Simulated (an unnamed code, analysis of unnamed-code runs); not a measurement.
# AlN (P6_3mc): Si_Al, q = 0

How does the lattice of AlN (P6_3mc) respond to Si_Al at charge 0, and which states lie at the filling edge? The model is a cell of 72 host atoms with 1 Al taken out and 1 Si put in.

Calculated with the unnamed code; plane-wave PAW DFT, PBE; relaxation and single points of a defect supercell.

### Step 1. Starting point

The cell holds 72 atoms: 35 Al, 36 N and 1 Si. Its edges and angles: a = 9.389 Å, b = 9.389 Å, c = 10.035 Å, α = 90.0°, β = 90.0°, γ = 120.0°. It derives from AlN (space group P6_3mc). Nearest the centre at fractional (0.444, 0.556, 0.500): Si34 at 0.00 Å, N11 at 1.90 Å, N43 at 1.90 Å, N35 at 1.90 Å, N40 at 1.91 Å, Al9 at 3.09 Å, Al13 at 3.09 Å, Al41 at 3.09 Å.

As a file:

```xyz
72
Lattice="9.3893 0.0000 0.0000 -4.6946 8.1313 0.0000 0.0000 0.0000 10.0348" Properties=species:S:1:pos:R:3 pbc="T T T"
Al    1.5649    0.9035    2.5049
Al    0.0000    1.8070    5.0136
N     1.5649    0.9035    4.4192
N     0.0000    1.8070    1.9104
Al    1.5649    0.9035    7.5223
Al    0.0000    1.8070   10.0310
N     1.5649    0.9035    9.4366
N     0.0000    1.8070    6.9279
Al    0.0000    3.6139    2.5049
Al   -1.5649    4.5174    5.0136
N     0.0000    3.6139    4.4192
N    -1.5649    4.5174    1.9104
Al    0.0000    3.6139    7.5223
Al   -1.5649    4.5174   10.0310
N     0.0000    3.6139    9.4366
N    -1.5649    4.5174    6.9279
Al   -1.5649    6.3244    2.5049
Al   -3.1298    7.2279    5.0136
N    -1.5649    6.3244    4.4192
N    -3.1298    7.2279    1.9104
Al   -1.5649    6.3244    7.5223
Al   -3.1298    7.2279   10.0310
N    -1.5649    6.3244    9.4366
N    -3.1298    7.2279    6.9279
Al    4.6946    0.9035    2.5049
Al    3.1298    1.8070    5.0136
N     4.6946    0.9035    4.4192
N     3.1298    1.8070    1.9104
Al    4.6946    0.9035    7.5223
Al    3.1298    1.8070   10.0310
N     4.6946    0.9035    9.4366
N     3.1298    1.8070    6.9279
Al    3.1298    3.6139    2.5049
Si    1.5649    4.5174    5.0136
N     3.1298    3.6139    4.4192
N     1.5649    4.5174    1.9104
Al    3.1298    3.6139    7.5223
Al    1.5649    4.5174   10.0310
N     3.1298    3.6139    9.4366
N     1.5649    4.5174    6.9279
Al    1.5649    6.3244    2.5049
Al    0.0000    7.2279    5.0136
N     1.5649    6.3244    4.4192
N     0.0000    7.2279    1.9104
Al    1.5649    6.3244    7.5223
Al    0.0000    7.2279   10.0310
N     1.5649    6.3244    9.4366
N     0.0000    7.2279    6.9279
Al    7.8244    0.9035    2.5049
Al    6.2595    1.8070    5.0136
N     7.8244    0.9035    4.4192
N     6.2595    1.8070    1.9104
Al    7.8244    0.9035    7.5223
Al    6.2595    1.8070   10.0310
N     7.8244    0.9035    9.4366
N     6.2595    1.8070    6.9279
Al    6.2595    3.6139    2.5049
Al    4.6946    4.5174    5.0136
N     6.2595    3.6139    4.4192
N     4.6946    4.5174    1.9104
Al    6.2595    3.6139    7.5223
Al    4.6946    4.5174   10.0310
N     6.2595    3.6139    9.4366
N     4.6946    4.5174    6.9279
Al    4.6946    6.3244    2.5049
Al    3.1298    7.2279    5.0136
N     4.6946    6.3244    4.4192
N     3.1298    7.2279    1.9104
Al    4.6946    6.3244    7.5223
Al    3.1298    7.2279   10.0310
N     4.6946    6.3244    9.4366
N     3.1298    7.2279    6.9279
```

Known beforehand: the electronic dielectric constant, (4.49, 4.49, 4.72), and the static one, (8.15, 8.15, 9.65), computed on the host (DFPT, PBEsol, on the r2SCAN cell), and a cell off the functional's own equilibrium shifts the ionic part.

The cell's shortest repeat is 9.4 Å.

The total moment is held at 1 μB.

### Step 2. Geometry, PBE

Random displacements of about 0.05 Å break the site symmetry at the start, so that the relaxation can reach a distorted minimum if there is one. Forces are taken at the zone centre alone. The electron count is odd, so at least one spin is unpaired; this run locks the moment at 1 μB.

The input, q0_M1.relax_smeared/input.yaml:

```yaml
crystal:
  lattice:
    - [9.38927087, 9.0e-08, 0.0]
    - [-4.69463551, 8.13134706, 0.0]
    - [0.0, 0.0, 10.03480661]
  atoms:
    - { symbol: Al, position: [0.22222222, 0.11111111, 0.24961769] }
    - { symbol: Al, position: [0.11111111, 0.22222222, 0.49961769] }
    - { symbol: "N", position: [0.22222222, 0.11111111, 0.44038231] }
    - { symbol: "N", position: [0.11111111, 0.22222222, 0.19038231] }
    - { symbol: Al, position: [0.22222222, 0.11111111, 0.74961769] }
    - { symbol: Al, position: [0.11111111, 0.22222222, 0.99961769] }
    - { symbol: "N", position: [0.22222222, 0.11111111, 0.94038231] }
    - { symbol: "N", position: [0.11111111, 0.22222222, 0.69038231] }
    - { symbol: Al, position: [0.22222222, 0.44444444, 0.24961769] }
    - { symbol: Al, position: [0.11111111, 0.55555556, 0.49961769] }
    - { symbol: "N", position: [0.22222222, 0.44444444, 0.44038231] }
    - { symbol: "N", position: [0.11111111, 0.55555556, 0.19038231] }
    - { symbol: Al, position: [0.22222222, 0.44444444, 0.74961769] }
    - { symbol: Al, position: [0.11111111, 0.55555556, 0.99961769] }
    - { symbol: "N", position: [0.22222222, 0.44444444, 0.94038231] }
    - { symbol: "N", position: [0.11111111, 0.55555556, 0.69038231] }
    - { symbol: Al, position: [0.22222222, 0.77777778, 0.24961769] }
    - { symbol: Al, position: [0.11111111, 0.88888889, 0.49961769] }
    - { symbol: "N", position: [0.22222222, 0.77777778, 0.44038231] }
    - { symbol: "N", position: [0.11111111, 0.88888889, 0.19038231] }
    - { symbol: Al, position: [0.22222222, 0.77777778, 0.74961769] }
    - { symbol: Al, position: [0.11111111, 0.88888889, 0.99961769] }
    - { symbol: "N", position: [0.22222222, 0.77777778, 0.94038231] }
    - { symbol: "N", position: [0.11111111, 0.88888889, 0.69038231] }
    - { symbol: Al, position: [0.55555556, 0.11111111, 0.24961769] }
    - { symbol: Al, position: [0.44444444, 0.22222222, 0.49961769] }
    - { symbol: "N", position: [0.55555556, 0.11111111, 0.44038231] }
    - { symbol: "N", position: [0.44444444, 0.22222222, 0.19038231] }
    - { symbol: Al, position: [0.55555556, 0.11111111, 0.74961769] }
    - { symbol: Al, position: [0.44444444, 0.22222222, 0.99961769] }
    - { symbol: "N", position: [0.55555556, 0.11111111, 0.94038231] }
    - { symbol: "N", position: [0.44444444, 0.22222222, 0.69038231] }
    - { symbol: Al, position: [0.55555556, 0.44444444, 0.24961769] }
    - { symbol: Si, position: [0.44444444, 0.55555556, 0.49961769] }
    - { symbol: "N", position: [0.55555556, 0.44444444, 0.44038231] }
    - { symbol: "N", position: [0.44444444, 0.55555556, 0.19038231] }
    - { symbol: Al, position: [0.55555556, 0.44444444, 0.74961769] }
    - { symbol: Al, position: [0.44444444, 0.55555556, 0.99961769] }
    - { symbol: "N", position: [0.55555556, 0.44444444, 0.94038231] }
    - { symbol: "N", position: [0.44444444, 0.55555556, 0.69038231] }
    - { symbol: Al, position: [0.55555556, 0.77777778, 0.24961769] }
    - { symbol: Al, position: [0.44444444, 0.88888889, 0.49961769] }
    - { symbol: "N", position: [0.55555556, 0.77777778, 0.44038231] }
    - { symbol: "N", position: [0.44444444, 0.88888889, 0.19038231] }
    - { symbol: Al, position: [0.55555556, 0.77777778, 0.74961769] }
    - { symbol: Al, position: [0.44444444, 0.88888889, 0.99961769] }
    - { symbol: "N", position: [0.55555556, 0.77777778, 0.94038231] }
    - { symbol: "N", position: [0.44444444, 0.88888889, 0.69038231] }
    - { symbol: Al, position: [0.88888889, 0.11111111, 0.24961769] }
    - { symbol: Al, position: [0.77777778, 0.22222222, 0.49961769] }
    - { symbol: "N", position: [0.88888889, 0.11111111, 0.44038231] }
    - { symbol: "N", position: [0.77777778, 0.22222222, 0.19038231] }
    - { symbol: Al, position: [0.88888889, 0.11111111, 0.74961769] }
    - { symbol: Al, position: [0.77777778, 0.22222222, 0.99961769] }
    - { symbol: "N", position: [0.88888889, 0.11111111, 0.94038231] }
    - { symbol: "N", position: [0.77777778, 0.22222222, 0.69038231] }
    - { symbol: Al, position: [0.88888889, 0.44444444, 0.24961769] }
    - { symbol: Al, position: [0.77777778, 0.55555556, 0.49961769] }
    - { symbol: "N", position: [0.88888889, 0.44444444, 0.44038231] }
    - { symbol: "N", position: [0.77777778, 0.55555556, 0.19038231] }
    - { symbol: Al, position: [0.88888889, 0.44444444, 0.74961769] }
    - { symbol: Al, position: [0.77777778, 0.55555556, 0.99961769] }
    - { symbol: "N", position: [0.88888889, 0.44444444, 0.94038231] }
    - { symbol: "N", position: [0.77777778, 0.55555556, 0.69038231] }
    - { symbol: Al, position: [0.88888889, 0.77777778, 0.24961769] }
    - { symbol: Al, position: [0.77777778, 0.88888889, 0.49961769] }
    - { symbol: "N", position: [0.88888889, 0.77777778, 0.44038231] }
    - { symbol: "N", position: [0.77777778, 0.88888889, 0.19038231] }
    - { symbol: Al, position: [0.88888889, 0.77777778, 0.74961769] }
    - { symbol: Al, position: [0.77777778, 0.88888889, 0.99961769] }
    - { symbol: "N", position: [0.88888889, 0.77777778, 0.94038231] }
    - { symbol: "N", position: [0.77777778, 0.88888889, 0.69038231] }
  host:
    repeats: [3, 3, 2]
    atoms:
      - { symbol: Al, position: [0.66666667, 0.33333333, 0.49923537] }
      - { symbol: Al, position: [0.33333333, 0.66666667, 0.99923537] }
      - { symbol: "N", position: [0.66666667, 0.33333333, 0.88076463] }
      - { symbol: "N", position: [0.33333333, 0.66666667, 0.38076463] }
basis:
  ecutwfc: 420
  xc_grid: 2
hamiltonian:
  xc: pbe
  pseudopotentials: { kind: paw, paw: { folder: soft_1 } }
kpoints:
  mp_grid: { grid: [1, 1, 1] }
magnetization:
  spin_polarized: true
  initial_magnetization: 1
  spin_locking: { lock_magnetization: hard }
scf:
  occupations: { method: fermi_dirac, width: 0.01 }
  max_iter: 80
output:
  forces: true
  charged_corrections:
    epsilon: [4.49, 4.49, 4.72]
    static_epsilon: [8.15, 8.15, 9.65]
    defect_position: [0.444444, 0.555556, 0.499618]
relax:
  f_tol: 0.01
  max_steps: 80
  random_displacement: { amplitude: 0.05, seed: 8630 }
checkpoint:
  write: "../q0_M1.relax_smeared.run"
  compress: false
  write_wavefunctions: true
  write_every: 100000
```

Launch:

```sh
> dft run input.yaml --threads 4 --pin off --max-ram 7536MiB --backend cpu --events-out ev --progress --plain --runs-dir out
```

Numbers of over 12 decimals in the logs are rounded to 6 here.

The program printed:

```text
[... repeated set-up lines and file paths are left out, and long positions are rounded to six places ...]
Engine: dft, aarch64-unknown-linux-gnu
Pseudopotentials: kind: paw
Pseudopotential: Al, paw, valence charge 3, recommended cutoff 420 eV (normal), soft_1/Al.paw
Pseudopotential: N, paw, valence charge 5, recommended cutoff 420 eV (normal), soft_1/N.paw
Pseudopotential: Si, paw, valence charge 4, recommended cutoff 420 eV (normal), soft_1/Si.paw
Functional definition: PBE
  parameter kappa = 0.804
  parameter beta = 0.066725
  exchange = pbe_x(kappa = kappa, mu = beta*pi^2/3)
  correlation = pbe_c(beta = beta)
Crystal: 72 atoms, lattice volume = 766.132 Å³
Basis set: ecut = 420 eV, 14913 PW (Γ), exchange–correlation on 128×128×144 points (8 copies of the dense FFT grid, shifted against one another)
Bands: 217, of which v1, the nominal top of the filled ones, is band 145 counted from 1 (144 counted from 0)
Symmetry: 1 space group operations
k-points: 1
Non-local potential: Al, projectors of the file, l = 0: 2, l = 1: 2, l = 2: 1
Non-local potential: N, projectors of the file, l = 0: 2, l = 1: 2, l = 2: 1
Non-local potential: Si, projectors of the file, l = 0: 2, l = 1: 2, l = 2: 1
PAW form: soft (Blöchl's): semilocal exchange-correlation on the pseudo side does not see the compensation charge
PAW one-centre angular grid: Al, 110 points (default); XC on 64 Gauss nodes
PAW one-centre angular grid: N, 110 points (default); XC on 64 Gauss nodes
PAW one-centre angular grid: Si, 110 points (default); XC on 64 Gauss nodes
Initial density: superposition of atomic densities (chi_scale 0.1, normalization cell, long waves kept (reshape's long-wave potential 0.02 eV rms))
Starting moments: Σ|m| = 1 μB on 72 of 72 sites
Initial wavefunctions: pseudopotential atomic-orbital guess
Functional: x = pbe(κ = 0.804, μ = 0.219515), c = pbe(β = 0.066725)
SCF iter   1: F=—  HF=-33416.624431 eV  |F-HF|=—  |Δ(HF+E_count)|=         —  Δρ=6.91e-2 (↑6.88e-2 ↓6.91e-2)  dr2=1.81e2  dr2_m=2.60e-3  M=1.000 μB ∫|m|=1.001 μB  β_m=0.30  ethr=3.10e-3  ⟨swp⟩=6.0  Hψ=1918  notcnv=0  defer=6
preconditioner: auto → Resta (q_TF=auto, 2.319 Å⁻¹)  ε∞=3.6  [insulator: Δε(μ)=1.771 eV  Ē_g=14.040 eV  σ=0.010 eV  W_gap=1.00  n_scr=162 (ndim 8)  ℏωp=22.8 eV  f_vac=0.000  D(μ)=0.00/eV (n_scr^D=0)  ε∞_Penn≈3.6]
spin=Collinear: Resta preconditioning applied to the charge; magnetization (m = ρ↑ − ρ↓) channel mixes plain (no charge-response kernel on spin).
SCF iter   2: F=—  HF=-33374.957785 eV  |F-HF|=—  |Δ(HF+E_count)|=    4.17e1  Δρ=3.30e-2 (↑3.26e-2 ↓3.30e-2)  dr2=4.20e1  dr2_m=2.53e-3  M=1.000 μB ∫|m|=1.007 μB  β_m=0.43  ethr=3.10e-3  ⟨swp⟩=2.0  Hψ=799  notcnv=0  defer=135
SCF iter   3: F=—  HF=-33363.816915 eV  |F-HF|=—  |Δ(HF+E_count)|=    1.11e1  Δρ=1.42e-2 (↑1.39e-2 ↓1.42e-2)  dr2=3.43e0  dr2_m=2.61e-3  M=1.000 μB ∫|m|=1.032 μB  β_m=0.70  ethr=3.10e-3  ⟨swp⟩=2.5  Hψ=784  notcnv=0  defer=135
SCF iter   4: F=—  HF=-33363.488215 eV  |F-HF|=—  |Δ(HF+E_count)|=   3.29e-1  Δρ=1.59e-3 (↑1.59e-3 ↓1.58e-3)  dr2=7.26e-2  dr2_m=6.76e-5  M=1.000 μB ∫|m|=1.065 μB  β_m=0.70  ethr=1.19e-3  ⟨swp⟩=2.0  Hψ=411  notcnv=0  defer=135
SCF iter   5: F=—  HF=-33363.504615 eV  |F-HF|=—  |Δ(HF+E_count)|=   1.64e-2  Δρ=6.13e-4 (↑6.13e-4 ↓5.86e-4)  dr2=9.74e-3  dr2_m=2.14e-5  M=1.000 μB ∫|m|=1.072 μB  β_m=0.75  ethr=2.51e-5  ⟨swp⟩=3.0  Hψ=569  notcnv=0  defer=135
SCF iter   6: F=—  HF=-33363.509184 eV  |F-HF|=—  |Δ(HF+E_count)|=   4.57e-3  Δρ=2.78e-4 (↑2.78e-4 ↓2.76e-4)  dr2=2.07e-3  dr2_m=2.94e-6  M=1.000 μB ∫|m|=1.073 μB  β_m=0.76  ethr=3.37e-6  ⟨swp⟩=2.0  Hψ=598  notcnv=0  defer=135
SCF iter   7: F=—  HF=-33363.510628 eV  |F-HF|=—  |Δ(HF+E_count)|=   1.44e-3  Δρ=6.61e-5 (↑6.61e-5 ↓6.50e-5)  dr2=1.19e-4  dr2_m=2.62e-7  M=1.000 μB ∫|m|=1.074 μB  β_m=0.88  ethr=7.15e-7  ⟨swp⟩=2.0  Hψ=693  notcnv=0  defer=135
SCF iter   8: F=—  HF=-33363.510709 eV  |F-HF|=—  |Δ(HF+E_count)|=   8.16e-5  Δρ=3.44e-5 (↑3.44e-5 ↓3.35e-5)  dr2=3.72e-5  dr2_m=2.46e-8  M=1.000 μB ∫|m|=1.074 μB  β_m=0.77  ethr=4.12e-8  ⟨swp⟩=2.0  Hψ=588  notcnv=0  defer=135
SCF iter   9: F=-33363.510704 eV  HF=-33363.510704 eV  |F-HF|=3.30e-7  |Δ(HF+E_count)|=   5.05e-6  Δρ=7.93e-6 (↑7.93e-6 ↓7.38e-6)  dr2=1.49e-6  dr2_m=6.42e-9  M=1.000 μB ∫|m|=1.074 μB  ethr=8.65e-10  ⟨swp⟩=2.0  Hψ=1264  notcnv=0
SCF 1 converged in 9 iterations: F = -33363.510704 eV  dr2 = 1.49e-6
  greatest PAW one-centre occupation: 0.812 electrons in one spin orbital (limit 2), on the N atom at site 10 (counted from 0), in its partial waves of l = 0
relax step   1: F+E_penalty+E_count = -33363.51070376 eV  Δ(F+E_penalty+E_count) = +0.000e0 eV  max|allowed force component| = 2.034e0 eV/Å  Δτ_max = 0.0000 Å  (9 SCF iters, dr2 threshold 2.50e-6 eV, accepted)
[... the SCF cycles and remarks between the steps are left out from here to the last step ...]
relax step   2: F+E_penalty+E_count = -33365.03572436 eV  Δ(F+E_penalty+E_count) = -1.525e0 eV  max|allowed force component| = 1.500e0 eV/Å  Δτ_max = 0.0606 Å  (5 SCF iters, dr2 threshold 1.00e-4 eV, accepted)
relax step   3: F+E_penalty+E_count = -33365.84686872 eV  Δ(F+E_penalty+E_count) = -8.111e-1 eV  max|allowed force component| = 4.265e-1 eV/Å  Δτ_max = 0.1004 Å  (5 SCF iters, dr2 threshold 1.00e-4 eV, accepted)
relax step   4: F+E_penalty+E_count = -33365.85767679 eV  Δ(F+E_penalty+E_count) = -1.081e-2 eV  max|allowed force component| = 2.741e-2 eV/Å  Δτ_max = 0.0216 Å  (5 SCF iters, dr2 threshold 1.47e-5 eV, accepted)
SCF iter   1: F=—  HF=-33365.857104 eV  |F-HF|=—  |Δ(HF+E_count)|=         —  Δρ=4.42e-5 (↑4.32e-5 ↓4.42e-5)  dr2=8.79e-5  dr2_m=8.17e-8  M=1.000 μB ∫|m|=1.057 μB  β_m=0.30  ethr=1.74e-7  ⟨swp⟩=4.0  Hψ=1007  notcnv=0  defer=135
SCF iter   2: F=—  HF=-33365.857840 eV  |F-HF|=—  |Δ(HF+E_count)|=   7.37e-4  Δρ=2.78e-5 (↑2.66e-5 ↓2.78e-5)  dr2=3.53e-5  dr2_m=5.52e-8  M=1.000 μB ∫|m|=1.057 μB  β_m=0.53  ethr=3.04e-8  ⟨swp⟩=1.0  Hψ=500  notcnv=0  defer=135
SCF iter   3: F=—  HF=-33365.857831 eV  |F-HF|=—  |Δ(HF+E_count)|=   9.17e-6  Δρ=6.85e-6 (↑6.84e-6 ↓6.85e-6)  dr2=1.31e-6  dr2_m=1.18e-8  M=1.000 μB ∫|m|=1.057 μB  β_m=0.57  ethr=1.22e-8  ⟨swp⟩=2.0  Hψ=516  notcnv=0  defer=135
SCF iter   4: F=—  HF=-33365.857831 eV  |F-HF|=—  |Δ(HF+E_count)|=   1.85e-7  Δρ=2.51e-6 (↑2.51e-6 ↓2.49e-6)  dr2=2.32e-7  dr2_m=1.91e-9  M=1.000 μB ∫|m|=1.057 μB  β_m=0.78  ethr=4.54e-10  ⟨swp⟩=2.0  Hψ=494  notcnv=0  defer=135
SCF iter   5: F=-33365.857831 eV  HF=-33365.857831 eV  |F-HF|=6.55e-9  |Δ(HF+E_count)|=   1.78e-8  Δρ=6.07e-7 (↑6.07e-7 ↓6.07e-7)  dr2=1.10e-8  dr2_m=3.04e-11  M=1.000 μB ∫|m|=1.057 μB  ethr=3.46e-11  ⟨swp⟩=3.0  Hψ=1020  notcnv=0
SCF 5 converged in 5 iterations: F = -33365.857831 eV  dr2 = 1.10e-8
relax step   5: F+E_penalty+E_count = -33365.85783098 eV  Δ(F+E_penalty+E_count) = -1.542e-4 eV  max|allowed force component| = 2.898e-3 eV/Å  Δτ_max = 0.0011 Å  (5 SCF iters, accepted)
NSCF: frozen V_eff on 1 k-points
the band table was solved once a step of the walk had ended and its energy, with any forces and stress, was formed, with the checks that follow a solve (2236 applications of the Hamiltonian). They found nothing against the state; [...]
SCF converged after 5 iterations
Magnetization: 1.0000 μB (145.0000 up, 144.0000 down)
Absolute magnetization: 1.0569 μB (∫|ρ↑−ρ↓|, with the PAW one-centre terms)
Spin contamination: 0.0004 ħ² per cell (⟨S²⟩ above its minimum at these occupations)
Per-site moments (μB) at R_I (Å): [(0.00159085, 0.782655), (0.00263392, 0.779674), (0.00784806, 0.779672), [... 69 left out ...]
Free energy (F): -33365.857831 eV
Harris-Foulkes:  -33365.857831 eV  (|F-HF|=6.55e-9)
Internal energy: -33365.857831 eV  (E = F + TS)
E sigma→0 (E₀):  -33365.857831 eV
Fermi energy:    10.961248 (↑ 11.421182, ↓ 9.014685) eV
--- Per-component energies (eV) ---
  E_band       = 521.120372
  E_kinetic    = 5645.121379
  E_local      = -7687.695294  (includes V_loc(G=0)·N_el)
  E_nonlocal   = 1608.365423
  E_hartree    = 2839.878059
  E_xc         = -3578.747727
  E_vxc        = -3862.924062  (∫ρ·V_xc dr)
  E_paw        = -21560.935275  (= ΣΔE_a)
  E_vpaw       = -861.536683  (= ΣTr[D̂ρ^β])
  E_aug_tail   = 0.031114  (compensation charges beyond the density's cutoff)
  E_ewald      = -10631.875510
  E_smearing   = -0.000000  (= −TS)
  E_closure    = -0.000000  (closes the sum)
  Σ components = -33365.857831   (vs F -33365.857831, Δ=0.00e0)
--- Forces (eV/Å), atoms counted from 1 ---
  atom   1  Al     0.00007832    -0.00073059     0.00202736
  atom   2  Al     0.00105625    -0.00011587    -0.00120775
  [... 6 atoms left out ...]
  atom   9  Al     0.00094014     0.00044141     0.00205710
  [... 1 atom left out ...]
  atom  11  N     -0.00034955    -0.00014425    -0.00085025
  [... 1 atom left out ...]
  atom  13  Al     0.00120642     0.00052821    -0.00152048
  [... 19 atoms left out ...]
  atom  33  Al    -0.00084434     0.00064753     0.00216064
  atom  34  Si     0.00023293    -0.00023779     0.00125588
  atom  35  N      0.00004539     0.00020644    -0.00038848
  [... 4 atoms left out ...]
  atom  40  N      0.00002594     0.00007836     0.00025809
  atom  41  Al     0.00012100    -0.00099910     0.00201172
  [... 1 atom left out ...]
  atom  43  N     -0.00004167     0.00041221    -0.00062622
  [... 1 atom left out ...]
  atom  45  Al     0.00023799    -0.00129232    -0.00141732
  [... 27 atoms left out ...]
  max |Σ_I F_I| component: 1.16e-4 eV/Å
--- Band table (eV) ---
  k-point 0 ↑: bands = ["-8.3946", "-7.6184", "-7.2204", "-7.0585", [... 209 left out ...] "17.1649", "17.4119", "17.4789", "17.4789"]
  k-point 0 ↓: bands = ["-8.3707", "-7.5987", "-7.2015", "-7.0400", [... 209 left out ...] "17.2086", "17.4884", "17.5162", "17.5163"]
--- Relaxed structure (5 steps of the walk, 5 accepted, 0 SCFs on fresh bases) ---
  F+E_penalty+E_count = -33365.85783098 eV   max|allowed force component| = 2.898e-3 eV/Å
  atoms:
    - { symbol: Al, position: [0.222723, 0.111349, 0.248654] }
    - { symbol: Al, position: [0.112005, 0.221215, 0.499636] }
    [... 6 atoms left out ...]
    - { symbol: Al, position: [0.224353, 0.445613, 0.247207] }
    [... 1 atom left out ...]
    - { symbol: N, position: [0.236150, 0.451512, 0.443480] }
    [... 1 atom left out ...]
    - { symbol: Al, position: [0.220759, 0.443817, 0.748019] }
    [... 19 atoms left out ...]
    - { symbol: Al, position: [0.555356, 0.445610, 0.247204] }
    - { symbol: Si, position: [0.445023, 0.555947, 0.499806] }
    - { symbol: N, position: [0.549457, 0.451507, 0.443476] }
    [... 4 atoms left out ...]
    - { symbol: N, position: [0.445022, 0.555947, 0.678813] }
    - { symbol: Al, position: [0.555358, 0.776617, 0.247206] }
    [... 1 atom left out ...]
    - { symbol: N, position: [0.549459, 0.764819, 0.443478] }
    [... 1 atom left out ...]
    - { symbol: Al, position: [0.557153, 0.780210, 0.748017] }
    [... 27 atoms left out ...]
```

Wall time 27 s (4 threads of Arm Neoverse V2, shared host); peak memory 1.2 GiB.

Relaxation path:

```tsv
step	energy less that of the first step (eV)	largest force component (eV/Å)
1	0.0000	2.0338
2	-1.5250	1.4998
3	-2.3362	0.4265
4	-2.3470	0.0274
5	-2.3471	0.0029
```

The atoms that moved most (Å, from the sites as typed, ahead of the random displacement, the mean shift of all atoms taken out):

```tsv
atom	dx	dy	dz	length
N11	0.094	0.054	0.036	0.114
N43	0.000	-0.109	0.036	0.114
N35	-0.094	0.054	0.036	0.114
N40	0.000	0.000	-0.112	0.112
Al33	-0.011	0.006	-0.020	0.023
Al41	0.000	-0.013	-0.020	0.023
Al9	0.011	0.006	-0.020	0.023
Al37	0.014	-0.008	-0.012	0.020
```

The largest force component ends at 0.0029 eV/Å, within the tolerance of 0.01 eV/Å. The energy fell by 2.35 eV, counted from the randomly displaced start.

Neighbours of Si34 at the end:

```tsv
atom	distance (Å)
N11	1.790
N43	1.790
N35	1.790
N40	1.796
Al37	3.087
Al45	3.087
Al13	3.087
Al9	3.106
Al41	3.106
Al33	3.106
N36	3.124
Al58	3.135
Al2	3.135
Al42	3.135
Al10	3.135
Al26	3.135
```

(Part 1 of 2 ends here.)

[Logs are printed without paths, hosts, clocks, repeated set-up lines and the standing remarks that a program may print on its own settings, such as how far it seeks lower states.]

[Hosts, paths, dates, database ids (printed as entryN), source tags and the programs' standing remarks are cut or masked in the printed files.]

[A defect's name tells the site on which it was built; relaxed atoms can leave that site.]

[For some hosts the program warned that the k-mesh of the response run may be too coarse for force constants and the static dielectric constant; such warnings are not shown here.]
